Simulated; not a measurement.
## Predicting a coupling of MnS from a short series in U

One exchange coupling of MnS was computed for several values of U. Fit a simple law to all rows but one, and predict the row left out.

Calculated with an electronic-structure code; PBEsol with U = 4 eV on Mn d; plane-wave spin-polarised DFT, collinear, default PAW files, exchange couplings from one run's states.

The database entry behind the starting cell differs from later determinations by our own check (an axis about 0.2 % short against later determinations), so it need not match the best structure at ambient conditions.

In doubt: couplings from runs with rigid moments are approximate, which bears on exchange couplings and what follows from them.

**1. Starting point**

It takes space group Fm-3m (No. 225, cubic). The conventional cell has a = 5.209 Å, b = 5.209 Å, c = 5.209 Å, α = 90.00°, β = 90.00°, γ = 90.00°. Nearest to Mn lie 6 S at 2.60 Å. Nearest to S lie 6 Mn at 2.60 Å. Farther neighbours and most contacts between anions are not listed.

**2. The reference run**

File input.yaml:

```yaml
crystal:
  lattice:
    - [0.0, 2.6045, 2.6045]
    - [2.6045, 0.0, 2.6045]
    - [5.209, 5.209, 0.0]
  atoms:
    - { symbol: Mn, position: [0.0, 0.0, 0.0], spin: 4.4 }
    - { symbol: Mn, position: [0.0, 0.0, 0.5], spin: -4.4 }
    - { symbol: S, position: [0.5, 0.5, 0.25] }
    - { symbol: S, position: [0.5, 0.5, 0.75] }
magnetization:
  spin_polarized: true
kpoints:
  mp_grid: { grid: [10, 10, 5] }
  band_path:
    path:
      - [0.0, 0.0, 0.0]
      - [0.0, 0.0, -0.5]
      - [0.3125, 0.625, 0.125]
      - [0.3125, 0.6875, 0.5]
      - [0.5, 0.5, 0.5]
      - [0.0, 0.0, 0.0]
      - [0.34375, 0.6875, 0.6875]
    npoints: 11
hamiltonian:
  xc: pbesol
  hubbard: { sites: [{ species: Mn, l: d, u_eff: 4.0 }] }
scf:
  occupations: { method: fermi_dirac, width: 0.1 }
  lower_state_search: "off"
output:
  write_bands: true
  eigenstates:
    nscf_kmesh: { grid: [10, 10, 5] }
    top_band: c31
    exchange_couplings: { magnetic: [{ species: Mn }], moments: rigid }
checkpoint:
  read: ground.run
```

The run is started by

```
$ dft run input.yaml --threads 4 --pin off --max-ram 8192MiB --backend cpu --events-out ev --progress --plain --runs-dir out
```

Numbers of over 12 decimals in the logs are rounded to 6 here.

The log of the run:

```text
[...]
k-point 1 ↑: bands = [... 17 lower, 8.1597, 8.1597, 9.0827, 9.0827, 12.5575, 12.6512, 12.6512, 13.0291, ... 6 higher]
  k-point 2 ↑: bands = [... 17 lower, 7.8996, 7.8996, 9.4003, 9.4003, 12.3818, 12.5745, 12.5745, 13.2475, ... 6 higher]
  k-point 57 ↓: bands = [... 17 lower, 6.0870, 6.6608, 7.5030, 8.5451, 12.1968, 12.9989, 13.1047, 13.1272, ... 6 higher]
Occupation matrices written to <dir>
[key lines of the parts left out:]
SCF converged after 2 iterations
Magnetization: 0.0000 μB (21.0000 up, 21.0000 down)
Free energy (F): -9507.400890 eV
Fermi energy:    10.521613 eV
```

It took 23 s on 4 threads of Arm Neoverse N1, shared host; peak memory 0.61 GiB; 88 s of CPU time.

The state is antiferromagnetic, the couplings are taken by the formula for rigid moments, and E = −Σ J_ij e_i·e_j over ordered pairs of unit vectors. The series follows the Mn–Mn pairs at 5.21 Å that are the strongest in this run. The other runs read the same saved state with another U_eff and converge it again.

**3. The series**

| U (eV) | J (meV) | mean-field temperature (K) | largest moment (μB) | cheapest rotation on the mesh | gap |
| --- | --- | --- | --- | --- | --- |
| 0 | -7.234 | 315 | 4.14 | not negative | open |
| 2.4 | ? | ? | ? | ? | ? |
| 4 | -2.999 | 115 | 4.41 | not negative | open |
| 5.6 | -1.602 | 55.2 | 4.47 | not negative | open |

The cheapest rotation is the lowest energy of a small turn of the moments; a negative one marks a state that is not the lowest by its couplings. Wanted: J at U = 2.4 eV.

**4. The fit**

As a first guess: antiferromagnetic exchange by virtual hops, direct or through an anion, goes as t²/(U + Δ) in its simplest form, with a hopping t and an offset Δ that U does not change. Then 1/|J| is a straight line in U: 1/|J| = a + b U.

| x = U | y = 1/\|J\| | x − x̄ | y − ȳ | fit |
| --- | --- | --- | --- | --- |
| 0 | 0.1382 | -3.20 | -0.227 | 0.1110 |
| 4 | 0.3334 | 0.800 | -0.0319 | 0.4289 |
| 5.6 | 0.6242 | 2.4 | 0.259 | 0.5560 |

With x̄ = 3.200 and ȳ = 0.3653, least squares gives b = Σ(x − x̄)(y − ȳ)/Σ(x − x̄)² = 0.07948 and a = ȳ − b x̄ = 0.1110. At x = 2.4 the line gives y = 0.3017, so J = -3.31 meV.

**5. Results**

```json
{
 "J predicted by the fit": "-3.31 meV",
 "J of the withheld run": "-4.72 meV",
 "mean-field temperature of the withheld run": "191 K",
 "largest moment of the withheld run": "4.33 μB",
 "its cheapest rotation and gap": "not negative, open"
}
```

What this shows: The fit predicts -3.31 meV, and the withheld run gave -4.72 meV: a miss of 30 %. The line holds the rows used within 25 % of J, so this law does not describe the series. No offset Δ is read from this fit. A straight line in J itself holds these rows as well or better (within 6 %), so the series does not single out the hopping form. In 4 of the 4 runs the program gave no Tyablikov temperature (mean unsettled).

Caveats: Leaving out the upper third of the empty bands moves the rigid couplings by up to 11 % in these runs, a measure of how firm the rows are. Couplings at rigid moments can miss size and sign. Temperatures are mean-field values for classical spins, which lie above the model's own transition. Against total energies, these couplings put the other orders at 31 meV («antiferro q=(0,1/2,1/2) +−», self-consistent 36) and 53 meV («ferro +», self-consistent 53) a magnetic atom above «antiferro q=(0,0,1/2) +−» (free energies at a smearing of 0.1 eV; pairs out to 11.1 Å, the last 1 Å of which moves the sums by up to 0.32 meV; q in fractions of the reciprocal vectors of the smallest cell). The cell is a database entry; whether it is the phase that this substance takes at low temperature was not checked, so the results belong to this structure alone. The program's own search for lower states was off in the run that this rests on.

[Logs and program files are shortened in this print: banners, set-up blocks, solver, clock and traceback lines can be left out without a mark of their own.]

[Logs are printed without paths, hosts, clocks, repeated set-up lines and the standing remarks that a program may print on its own settings, such as how far it seeks lower states.]

[Hosts, paths, dates, database ids (printed as entryN), source tags and the programs' standing remarks are cut or masked in the printed files.]

[Where a cell is said to come from a database of computed structures, the database is the Materials Project.]
